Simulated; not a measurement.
# Charge state 0 of V_N in AlN (P6_3mc)

How does the lattice of AlN (P6_3mc) respond to V_N at charge 0, and which states lie at the filling edge? The model is a cell of 72 host atoms with 1 N taken out.

Program: an electronic-structure code. Level of theory: plane-wave PAW DFT, r2SCAN; relaxation and single points of a defect supercell. Results are calculated unless marked as measured.

## Step 1: The starting structure

The cell holds 71 atoms: 36 Al and 35 N. Cell: a = 9.320 Å, b = 9.320 Å, c = 9.957 Å, α = 90.0°, β = 90.0°, γ = 120.0°. It derives from AlN (space group P6_3mc). Nearest the centre at fractional (0.556, 0.444, 0.440): Al26 at 1.89 Å, Al57 at 1.89 Å, Al34 at 1.89 Å, Al33 at 1.90 Å, N63 at 3.07 Å, N32 at 3.07 Å, N28 at 3.07 Å, N59 at 3.07 Å.

As a file:

```xyz
71
Lattice="9.3201 0.0000 0.0000 -4.6600 8.0714 0.0000 0.0000 0.0000 9.9571" Properties=species:S:1:pos:R:3 pbc="T T T"
Al    1.5533    0.8968    2.4853
Al    0.0000    1.7937    4.9746
N     1.5533    0.8968    4.3851
N     0.0000    1.7937    1.8958
Al    1.5533    0.8968    7.4639
Al    0.0000    1.7937    9.9532
N     1.5533    0.8968    9.3637
N     0.0000    1.7937    6.8744
Al    0.0000    3.5873    2.4853
Al   -1.5533    4.4841    4.9746
N     0.0000    3.5873    4.3851
N    -1.5533    4.4841    1.8958
Al    0.0000    3.5873    7.4639
Al   -1.5533    4.4841    9.9532
N     0.0000    3.5873    9.3637
N    -1.5533    4.4841    6.8744
Al   -1.5533    6.2778    2.4853
Al   -3.1067    7.1746    4.9746
N    -1.5533    6.2778    4.3851
N    -3.1067    7.1746    1.8958
Al   -1.5533    6.2778    7.4639
Al   -3.1067    7.1746    9.9532
N    -1.5533    6.2778    9.3637
N    -3.1067    7.1746    6.8744
Al    4.6600    0.8968    2.4853
Al    3.1067    1.7937    4.9746
N     4.6600    0.8968    4.3851
N     3.1067    1.7937    1.8958
Al    4.6600    0.8968    7.4639
Al    3.1067    1.7937    9.9532
N     4.6600    0.8968    9.3637
N     3.1067    1.7937    6.8744
Al    3.1067    3.5873    2.4853
Al    1.5533    4.4841    4.9746
N     1.5533    4.4841    1.8958
Al    3.1067    3.5873    7.4639
Al    1.5533    4.4841    9.9532
N     3.1067    3.5873    9.3637
N     1.5533    4.4841    6.8744
Al    1.5533    6.2778    2.4853
Al    0.0000    7.1746    4.9746
N     1.5533    6.2778    4.3851
N     0.0000    7.1746    1.8958
Al    1.5533    6.2778    7.4639
Al    0.0000    7.1746    9.9532
N     1.5533    6.2778    9.3637
N     0.0000    7.1746    6.8744
Al    7.7667    0.8968    2.4853
Al    6.2134    1.7937    4.9746
N     7.7667    0.8968    4.3851
N     6.2134    1.7937    1.8958
Al    7.7667    0.8968    7.4639
Al    6.2134    1.7937    9.9532
N     7.7667    0.8968    9.3637
N     6.2134    1.7937    6.8744
Al    6.2134    3.5873    2.4853
Al    4.6600    4.4841    4.9746
N     6.2134    3.5873    4.3851
N     4.6600    4.4841    1.8958
Al    6.2134    3.5873    7.4639
Al    4.6600    4.4841    9.9532
N     6.2134    3.5873    9.3637
N     4.6600    4.4841    6.8744
Al    4.6600    6.2778    2.4853
Al    3.1067    7.1746    4.9746
N     4.6600    6.2778    4.3851
N     3.1067    7.1746    1.8958
Al    4.6600    6.2778    7.4639
Al    3.1067    7.1746    9.9532
N     4.6600    6.2778    9.3637
N     3.1067    7.1746    6.8744
```

Known beforehand: the electronic dielectric constant, (4.48, 4.48, 4.71), and the static one, (8.13, 8.13, 9.66), from a response run on this crystal (DFPT, PBEsol) at that run's own cell.

The cell's shortest repeat is 9.3 Å.

Spin is on, and the cell's moment is fixed at 1 μB.

## Step 2: Relaxation, r2SCAN

Each atom starts 0.05 Å or so off its site in a random direction: a symmetric start keeps its symmetry, and would miss off-centre moves and Jahn–Teller distortions. Forces are taken at one point at (¼, ¼, ¼). The electron count is odd, so at least one spin is unpaired; this run locks the moment at 1 μB.

Input file q0_M1.relax/input.yaml:

```yaml
crystal:
  lattice:
    - [9.32008818, 9.0e-08, 0.0]
    - [-4.66004417, 8.07143309, 0.0]
    - [0.0, 0.0, 9.95712071]
  atoms:
    - { symbol: Al, position: [0.22222222, 0.11111111, 0.24960226] }
    - { symbol: Al, position: [0.11111111, 0.22222222, 0.49960226] }
    - { symbol: "N", position: [0.22222222, 0.11111111, 0.44039774] }
    - { symbol: "N", position: [0.11111111, 0.22222222, 0.19039774] }
    - { symbol: Al, position: [0.22222222, 0.11111111, 0.74960226] }
    - { symbol: Al, position: [0.11111111, 0.22222222, 0.99960226] }
    - { symbol: "N", position: [0.22222222, 0.11111111, 0.94039774] }
    - { symbol: "N", position: [0.11111111, 0.22222222, 0.69039774] }
    - { symbol: Al, position: [0.22222222, 0.44444444, 0.24960226] }
    - { symbol: Al, position: [0.11111111, 0.55555556, 0.49960226] }
    - { symbol: "N", position: [0.22222222, 0.44444444, 0.44039774] }
    - { symbol: "N", position: [0.11111111, 0.55555556, 0.19039774] }
    - { symbol: Al, position: [0.22222222, 0.44444444, 0.74960226] }
    - { symbol: Al, position: [0.11111111, 0.55555556, 0.99960226] }
    - { symbol: "N", position: [0.22222222, 0.44444444, 0.94039774] }
    - { symbol: "N", position: [0.11111111, 0.55555556, 0.69039774] }
    - { symbol: Al, position: [0.22222222, 0.77777778, 0.24960226] }
    - { symbol: Al, position: [0.11111111, 0.88888889, 0.49960226] }
    - { symbol: "N", position: [0.22222222, 0.77777778, 0.44039774] }
    - { symbol: "N", position: [0.11111111, 0.88888889, 0.19039774] }
    - { symbol: Al, position: [0.22222222, 0.77777778, 0.74960226] }
    - { symbol: Al, position: [0.11111111, 0.88888889, 0.99960226] }
    - { symbol: "N", position: [0.22222222, 0.77777778, 0.94039774] }
    - { symbol: "N", position: [0.11111111, 0.88888889, 0.69039774] }
    - { symbol: Al, position: [0.55555556, 0.11111111, 0.24960226] }
    - { symbol: Al, position: [0.44444444, 0.22222222, 0.49960226] }
    - { symbol: "N", position: [0.55555556, 0.11111111, 0.44039774] }
    - { symbol: "N", position: [0.44444444, 0.22222222, 0.19039774] }
    - { symbol: Al, position: [0.55555556, 0.11111111, 0.74960226] }
    - { symbol: Al, position: [0.44444444, 0.22222222, 0.99960226] }
    - { symbol: "N", position: [0.55555556, 0.11111111, 0.94039774] }
    - { symbol: "N", position: [0.44444444, 0.22222222, 0.69039774] }
    - { symbol: Al, position: [0.55555556, 0.44444444, 0.24960226] }
    - { symbol: Al, position: [0.44444444, 0.55555556, 0.49960226] }
    - { symbol: "N", position: [0.44444444, 0.55555556, 0.19039774] }
    - { symbol: Al, position: [0.55555556, 0.44444444, 0.74960226] }
    - { symbol: Al, position: [0.44444444, 0.55555556, 0.99960226] }
    - { symbol: "N", position: [0.55555556, 0.44444444, 0.94039774] }
    - { symbol: "N", position: [0.44444444, 0.55555556, 0.69039774] }
    - { symbol: Al, position: [0.55555556, 0.77777778, 0.24960226] }
    - { symbol: Al, position: [0.44444444, 0.88888889, 0.49960226] }
    - { symbol: "N", position: [0.55555556, 0.77777778, 0.44039774] }
    - { symbol: "N", position: [0.44444444, 0.88888889, 0.19039774] }
    - { symbol: Al, position: [0.55555556, 0.77777778, 0.74960226] }
    - { symbol: Al, position: [0.44444444, 0.88888889, 0.99960226] }
    - { symbol: "N", position: [0.55555556, 0.77777778, 0.94039774] }
    - { symbol: "N", position: [0.44444444, 0.88888889, 0.69039774] }
    - { symbol: Al, position: [0.88888889, 0.11111111, 0.24960226] }
    - { symbol: Al, position: [0.77777778, 0.22222222, 0.49960226] }
    - { symbol: "N", position: [0.88888889, 0.11111111, 0.44039774] }
    - { symbol: "N", position: [0.77777778, 0.22222222, 0.19039774] }
    - { symbol: Al, position: [0.88888889, 0.11111111, 0.74960226] }
    - { symbol: Al, position: [0.77777778, 0.22222222, 0.99960226] }
    - { symbol: "N", position: [0.88888889, 0.11111111, 0.94039774] }
    - { symbol: "N", position: [0.77777778, 0.22222222, 0.69039774] }
    - { symbol: Al, position: [0.88888889, 0.44444444, 0.24960226] }
    - { symbol: Al, position: [0.77777778, 0.55555556, 0.49960226] }
    - { symbol: "N", position: [0.88888889, 0.44444444, 0.44039774] }
    - { symbol: "N", position: [0.77777778, 0.55555556, 0.19039774] }
    - { symbol: Al, position: [0.88888889, 0.44444444, 0.74960226] }
    - { symbol: Al, position: [0.77777778, 0.55555556, 0.99960226] }
    - { symbol: "N", position: [0.88888889, 0.44444444, 0.94039774] }
    - { symbol: "N", position: [0.77777778, 0.55555556, 0.69039774] }
    - { symbol: Al, position: [0.88888889, 0.77777778, 0.24960226] }
    - { symbol: Al, position: [0.77777778, 0.88888889, 0.49960226] }
    - { symbol: "N", position: [0.88888889, 0.77777778, 0.44039774] }
    - { symbol: "N", position: [0.77777778, 0.88888889, 0.19039774] }
    - { symbol: Al, position: [0.88888889, 0.77777778, 0.74960226] }
    - { symbol: Al, position: [0.77777778, 0.88888889, 0.99960226] }
    - { symbol: "N", position: [0.88888889, 0.77777778, 0.94039774] }
    - { symbol: "N", position: [0.77777778, 0.88888889, 0.69039774] }
  host:
    repeats: [3, 3, 2]
    atoms:
      - { symbol: Al, position: [0.66666667, 0.33333333, 0.49920451] }
      - { symbol: Al, position: [0.33333333, 0.66666667, 0.99920451] }
      - { symbol: "N", position: [0.66666667, 0.33333333, 0.88079549] }
      - { symbol: "N", position: [0.33333333, 0.66666667, 0.38079549] }
basis:
  ecutwfc: 500
  xc_grid: 2
hamiltonian:
  xc: r2scan
kpoints:
  mp_grid: { grid: [1, 1, 1], shift: [0.25, 0.25, 0.25] }
magnetization:
  spin_polarized: true
  initial_magnetization: 1
  spin_locking: { lock_magnetization: hard }
scf:
  occupations: { method: fixed }
  max_iter: 60
output:
  forces: true
  charged_corrections:
    epsilon: [4.48, 4.48, 4.71]
    static_epsilon: [8.13, 8.13, 9.66]
    defect_position: [0.555556, 0.444444, 0.440398]
relax:
  f_tol: 0.02
  max_steps: 80
  random_displacement: { amplitude: 0.05, seed: 6717 }
checkpoint:
  write: "../q0_M1.relax.run"
  compress: false
  write_wavefunctions: true
  write_every: 100000
```

Command:

```sh
> dft run input.yaml --threads 4 --pin off --max-ram 7536MiB --backend cpu --events-out ev --progress --plain --runs-dir out
```

Numbers of over 12 decimals in the logs are rounded to 6 here.

The program printed:

```text
[... repeated set-up lines and file paths are left out, and long positions are rounded to six places ...]
Warning: This run holds its total moment fixed (magnetization.spin_locking.lock_magnetization: hard) and mixes its density by anderson or broyden (scf.mixing.algorithm, typed or taken by auto). [...]
Engine: dft, aarch64-unknown-linux-gnu
Pseudopotentials: kind: paw
Pseudopotential: Al, paw, valence charge 3, recommended cutoff 500 eV (meta_gga), Al.paw
Pseudopotential: N, paw, valence charge 5, recommended cutoff 500 eV (meta_gga), N.paw
Functional definition: r2SCAN
  parameter k0 = 0.174
  parameter k1 = 0.065
  parameter a1 = 4.9479
  exchange = r2scan_x(k0 = k0, k1 = k1, a1 = a1)
  correlation = r2scan_c
Crystal: 71 atoms, lattice volume = 749.039 Å³
Basis set: ecut = 500 eV, 18913 PW (Γ), exchange–correlation on 144×144×150 points (8 copies of the dense FFT grid, shifted against one another)
Bands: 213, of which v1, the nominal top of the filled ones, is band 142 counted from 1 (141 counted from 0)
Symmetry: 1 space group operations
k-points: 1
Non-local potential: Al, projectors of the file, l = 0: 2, l = 1: 2, l = 2: 1
Non-local potential: N, projectors of the file, l = 0: 2, l = 1: 2, l = 2: 1
PAW form: soft (Blöchl's): semilocal exchange-correlation on the pseudo side does not see the compensation charge
PAW frozen core: Al, regenerated for the run's functional (the file was generated under x = pbe(κ = 0.804, μ = 0.219515), c = pbe(β = 0.066725))
PAW frozen core: N, regenerated for the run's functional (the file was generated under x = pbe(κ = 0.804, μ = 0.219515), c = pbe(β = 0.066725))
PAW one-centre angular grid: Al, 302 points (default); XC on 160 Gauss nodes
PAW one-centre angular grid: N, 302 points (default); XC on 160 Gauss nodes
Initial density: superposition of atomic densities (chi_scale 0.1, normalization cell, long waves kept (reshape's long-wave potential 0.19 eV rms))
Starting moments: Σ|m| = 1 μB on 71 of 71 sites
Initial wavefunctions: pseudopotential atomic-orbital guess
Functional: x = r2scan, c = r2scan; τ floored in thin density (d = 2e-4 eV/Å³)
SCF iter   1: F=—  HF=-33067.992245 eV  |F-HF|=—  |Δ(HF+E_count)|=         —  Δρ=6.66e-2 (↑6.60e-2 ↓6.66e-2)  dr2=1.63e2  dr2_τ=5.00e0  dr2_m=4.89e-2  M=1.000 μB ∫|m|=1.005 μB  β_m=1.20  ethr=3.10e-3  ⟨swp⟩=5.0  Hψ=1460  notcnv=0  defer=138
preconditioner: auto → Resta (q_TF=auto, 2.320 Å⁻¹)  ε∞=3.3  [insulator: Δε(μ)=0.117 eV  Ē_g=15.099 eV  n_scr=144 (ndim 8)  ℏωp=22.8 eV  f_vac=0.000  ε∞_Penn≈3.3]
spin=Collinear: Resta preconditioning applied to the charge; magnetization (m = ρ↑ − ρ↓) channel mixes plain (no charge-response kernel on spin).
SCF iter   2: F=—  HF=-33036.279826 eV  |F-HF|=—  |Δ(HF+E_count)|=    3.17e1  Δρ=3.41e-2 (↑3.41e-2 ↓3.39e-2)  dr2=4.34e1  dr2_τ=4.15e-1  dr2_m=3.29e-3  M=1.000 μB ∫|m|=1.140 μB  β_m=1.20  ethr=3.10e-3  ⟨swp⟩=3.0  Hψ=741  notcnv=0  defer=139  κ⁻¹=1.0e0(r=1)
SCF iter   3: F=—  HF=-33032.123486 eV  |F-HF|=—  |Δ(HF+E_count)|=    4.16e0  Δρ=1.74e-2 (↑1.74e-2 ↓1.74e-2)  dr2=5.79e0  dr2_τ=6.08e-2  dr2_m=4.64e-4  M=1.000 μB ∫|m|=1.244 μB  β_m=1.20  ethr=3.10e-3  ⟨swp⟩=2.5  Hψ=663  notcnv=0  defer=136  κ⁻¹=6.3e-2(r=2)
SCF iter   4: F=—  HF=-33032.779999 eV  |F-HF|=—  |Δ(HF+E_count)|=   6.57e-1  Δρ=1.16e-2 (↑1.16e-2 ↓1.16e-2)  dr2=2.07e0  dr2_τ=3.05e-2  dr2_m=1.32e-4  M=1.000 μB ∫|m|=1.231 μB  β_m=1.20  ethr=2.05e-3  ⟨swp⟩=2.0  Hψ=446  notcnv=0  defer=139  κ⁻¹=6.1e-3(r=3)
SCF iter   5: F=—  HF=-33032.986058 eV  |F-HF|=—  |Δ(HF+E_count)|=   2.06e-1  Δρ=1.30e-3 (↑1.30e-3 ↓1.25e-3)  dr2=2.98e-2  dr2_τ=8.06e-4  dr2_m=1.47e-4  M=1.000 μB ∫|m|=1.184 μB  β_m=1.20  ethr=7.30e-4  ⟨swp⟩=2.0  Hψ=304  notcnv=0  defer=139  κ⁻¹=4.3e-5(r=4)
SCF iter   6: F=—  HF=-33032.988685 eV  |F-HF|=—  |Δ(HF+E_count)|=   2.63e-3  Δρ=7.69e-4 (↑7.69e-4 ↓7.54e-4)  dr2=1.16e-2  dr2_τ=1.75e-4  dr2_m=8.49e-5  M=1.000 μB ∫|m|=1.181 μB  β_m=1.20  ethr=1.05e-5  ⟨swp⟩=3.0  Hψ=587  notcnv=0  defer=139  κ⁻¹=2.6e-5(r=5)
SCF iter   7: F=—  HF=-33032.989489 eV  |F-HF|=—  |Δ(HF+E_count)|=   8.03e-4  Δρ=3.01e-4 (↑3.01e-4 ↓2.79e-4)  dr2=2.62e-3  dr2_τ=1.45e-5  dr2_m=1.48e-5  M=1.000 μB ∫|m|=1.178 μB  β_m=1.20  ethr=4.09e-6  ⟨swp⟩=3.0  Hψ=518  notcnv=0  defer=139  κ⁻¹=7.4e-6(r=6)
SCF iter   8: F=—  HF=-33032.989067 eV  |F-HF|=—  |Δ(HF+E_count)|=   4.22e-4  Δρ=1.55e-4 (↑1.55e-4 ↓1.49e-4)  dr2=1.03e-3  dr2_τ=2.08e-6  dr2_m=4.21e-6  M=1.000 μB ∫|m|=1.176 μB  β_m=1.20  ethr=9.25e-7  ⟨swp⟩=2.0  Hψ=581  notcnv=0  defer=139  κ⁻¹=3.1e-6(r=7)
SCF iter   9: F=—  HF=-33032.989028 eV  |F-HF|=—  |Δ(HF+E_count)|=   3.92e-5  Δρ=7.42e-5 (↑5.59e-5 ↓7.42e-5)  dr2=1.11e-4  dr2_τ=1.66e-6  dr2_m=6.34e-6  M=1.000 μB ∫|m|=1.175 μB  β_m=1.20  ethr=3.64e-7  ⟨swp⟩=2.0  Hψ=514  notcnv=0  defer=139  κ⁻¹=8.8e-7(r=8)
SCF iter  10: F=—  HF=-33032.989159 eV  |F-HF|=—  |Δ(HF+E_count)|=   1.31e-4  Δρ=5.91e-5 (↑5.91e-5 ↓3.00e-5)  dr2=5.71e-5  dr2_τ=3.67e-7  dr2_m=6.74e-6  M=1.000 μB ∫|m|=1.176 μB  β_m=1.20  ethr=3.92e-8  ⟨swp⟩=3.0  Hψ=578  notcnv=0  defer=139  κ⁻¹=6.1e-7(r=8)
[...]
relax step   3: F+E_penalty+E_count = -33034.78859251 eV  Δ(F+E_penalty+E_count) = -3.180e-1 eV  max|allowed force component| = 1.463e0 eV/Å  Δτ_max = 0.1633 Å  (8 SCF iters, dr2 threshold 5.27e-5 eV, accepted)
relax step   4: F+E_penalty+E_count = -33035.03804704 eV  Δ(F+E_penalty+E_count) = -2.495e-1 eV  max|allowed force component| = 1.822e-1 eV/Å  Δτ_max = 0.0990 Å  (7 SCF iters, dr2 threshold 1.00e-4 eV, accepted)
relax step   5: F+E_penalty+E_count = -33035.04982372 eV  Δ(F+E_penalty+E_count) = -1.178e-2 eV  max|allowed force component| = 6.496e-2 eV/Å  Δτ_max = 0.0226 Å  (7 SCF iters, dr2 threshold 2.07e-6 eV, accepted)
relax step   6: F+E_penalty+E_count = -33034.97225999 eV  Δ(F+E_penalty+E_count) = +7.756e-2 eV  max|allowed force component| = 3.579e-1 eV/Å  Δτ_max = 0.1071 Å  (12 SCF iters, rejected (line search))
[...]
relax step   7: F+E_penalty+E_count = -33035.05244599 eV  Δ(F+E_penalty+E_count) = -2.622e-3 eV  max|allowed force component| = 1.180e-2 eV/Å  Δτ_max = 0.0169 Å  (12 SCF iters, accepted)
NSCF: frozen V_eff on 1 k-points
the band table was solved once a step of the walk had ended and its energy, with any forces and stress, was formed, with the checks that follow a solve (2253 applications of the Hamiltonian). They found nothing against the state; [...]
iter 1 solved again at ethr=1.00e-12 eV; its pass at ethr=3.10e-3 eV (dr2=2.79e-9 eV) is discarded
SCF iter   1: F=—  HF=-33035.052446 eV  |F-HF|=—  |Δ(HF+E_count)|=         —  Δρ=3.66e-7 (↑3.55e-7 ↓3.66e-7)  dr2=2.78e-9  dr2_τ=1.87e-11  dr2_m=1.14e-10  M=1.000 μB ∫|m|=1.192 μB  β_m=1.20  ethr=1.00e-12  ⟨swp⟩=2.0  Hψ=1447  notcnv=0
SCF iter   2: F=-33035.052446 eV  HF=-33035.052446 eV  |F-HF|=1.01e-9  |Δ(HF+E_count)|=  8.88e-10  Δρ=2.58e-7 (↑2.53e-7 ↓2.58e-7)  dr2=1.49e-9  dr2_τ=9.22e-12  dr2_m=1.64e-11  M=1.000 μB ∫|m|=1.193 μB  ethr=1.00e-12  ⟨swp⟩=2.5  Hψ=718  notcnv=0
SCF 8 converged in 2 iterations: F = -33035.052446 eV  dr2 = 1.49e-9
NSCF: frozen V_eff on 1 k-points
the band table was solved once a step of the walk had ended and its energy, with any forces and stress, was formed, with the checks that follow a solve (1540 applications of the Hamiltonian). They found nothing against the state; [...]
SCF converged after 2 iterations
Stability not checked: this state was not tested for a lower state beside it, because the mixer in use, unlike msr1, does not test its closes by its own steps (another_mixer; see scf.mixing.algorithm and scf.lower_state_search)
Magnetization: 1.0000 μB (142.0000 up, 141.0000 down)
Absolute magnetization: 1.2017 μB (∫|ρ↑−ρ↓|, with the PAW one-centre terms)
Spin contamination: 0.0169 ħ² per cell (⟨S²⟩ above its minimum at these occupations)
Per-site moments (μB) at R_I (Å): [(-0.000406647, 0.777335), (-7.083299154330448e-5, 0.777819), (0.017120, 0.773204), [... 68 left out ...]
Free energy (F): -33035.052446 eV
Harris-Foulkes:  -33035.052446 eV  (|F-HF|=1.01e-9)
Internal energy: -33035.052446 eV  (E = F + TS)
E sigma→0 (E₀):  -33035.052446 eV
Fermi energy:    10.040921 (↑ 10.040921, ↓ 7.305956) eV
--- Per-component energies (eV) ---
  E_band       = 391.149063
  E_kinetic    = 5639.629526
  E_local      = -8072.791086  (includes V_loc(G=0)·N_el)
  E_nonlocal   = 1909.868748
  E_hartree    = 2858.273470
  E_xc         = -3496.343245
  E_vxc        = -4201.601669  (∫ρ·V_xc dr)
  E_paw        = -21558.508646  (= ΣΔE_a)
  E_vpaw       = -825.744980  (= ΣTr[D̂ρ^β])
  E_aug_tail   = 0.000658  (compensation charges beyond the density's cutoff)
  E_vtau       = 225.240947  (kinetic-family band-sum trace: ∫τ·v_τ [+ j·A + Jᵃ·Aᵃ] dr)
  E_ewald      = -10311.983222
  E_core_change = -3.198650  (= ΣΔE_core)
  E_smearing   = -0.000000  (= −TS)
  E_closure    = 0.000000  (closes the sum)
  Σ components = -33035.052446   (vs F -33035.052446, Δ=0.00e0)
--- Forces (eV/Å), atoms counted from 1 ---
  atom   1  Al     0.00183739     0.00275703     0.00096084
  atom   2  Al     0.00422420    -0.00689126     0.00015454
  [... 23 atoms left out ...]
  atom  26  Al    -0.00933973    -0.00338025    -0.00316222
  [... 1 atom left out ...]
  atom  28  N     -0.00009767    -0.00199671    -0.00429354
  [... 3 atoms left out ...]
  atom  32  N      0.00055604     0.00167623     0.00024362
  atom  33  Al    -0.00503968    -0.00796500     0.00194127
  atom  34  Al     0.01179047     0.00431397    -0.00183568
  atom  35  N      0.00034788    -0.00152300     0.00259308
  [... 3 atoms left out ...]
  atom  39  N     -0.00329796     0.00080341    -0.00433291
  [... 17 atoms left out ...]
  atom  57  Al    -0.00215706     0.01115936     0.01082060
  [... 1 atom left out ...]
  atom  59  N      0.00115036    -0.00178752     0.00553659
  [... 3 atoms left out ...]
  atom  63  N      0.00286702    -0.00009202     0.00139931
  [... 8 atoms left out ...]
  max |Σ_I F_I| component: 1.35e-2 eV/Å
--- Band table (eV) ---
  k-point 0 ↑: bands = ["-8.8190", "-8.5119", "-8.4815", "-8.3681", [... 205 left out ...] "17.6370", "17.6702", "17.6812", "17.8973"]
  k-point 0 ↓: bands = ["-8.8086", "-8.5058", "-8.4701", "-8.3542", [... 205 left out ...] "17.6531", "17.6930", "17.7042", "17.9690"]
--- Relaxed structure (7 steps of the walk, 6 accepted, 0 SCFs on fresh bases) ---
  F+E_penalty+E_count = -33035.05244599 eV   max|allowed force component| = 1.180e-2 eV/Å
  atoms:
    - { symbol: Al, position: [0.219561, 0.108528, 0.249011] }
    - { symbol: Al, position: [0.111645, 0.223291, 0.499762] }
    [... 23 atoms left out ...]
    - { symbol: Al, position: [0.442414, 0.223471, 0.490669] }
    [... 1 atom left out ...]
    - { symbol: N, position: [0.439925, 0.214028, 0.185065] }
    [... 3 atoms left out ...]
    - { symbol: N, position: [0.445909, 0.226191, 0.684278] }
    - { symbol: Al, position: [0.547077, 0.432664, 0.251009] }
    - { symbol: Al, position: [0.456493, 0.560972, 0.501900] }
    - { symbol: N, position: [0.444604, 0.553158, 0.192560] }
    [... 3 atoms left out ...]
    - { symbol: N, position: [0.443937, 0.556667, 0.692554] }
    [... 17 atoms left out ...]
    - { symbol: Al, position: [0.774288, 0.564612, 0.504329] }
    [... 1 atom left out ...]
    - { symbol: N, position: [0.772127, 0.552265, 0.194031] }
    [... 3 atoms left out ...]
    - { symbol: N, position: [0.780739, 0.557720, 0.694531] }
    [... 8 atoms left out ...]
```

It took 4 min on 4 threads of Arm Neoverse V1, shared host; peak memory 2.6 GiB; 16 min of CPU time.

(Part 1 of 2 ends here.)

[Logs are printed without paths, hosts, clocks, repeated set-up lines and the standing remarks that a program may print on its own settings, such as how far it seeks lower states.]

[Hosts, paths, dates, database ids (printed as entryN), source tags and the programs' standing remarks are cut or masked in the printed files.]

[A defect's name tells the site on which it was built; relaxed atoms can leave that site.]

[For some hosts the program warned that the k-mesh of the response run may be too coarse for force constants and the static dielectric constant; such warnings are not shown here.]
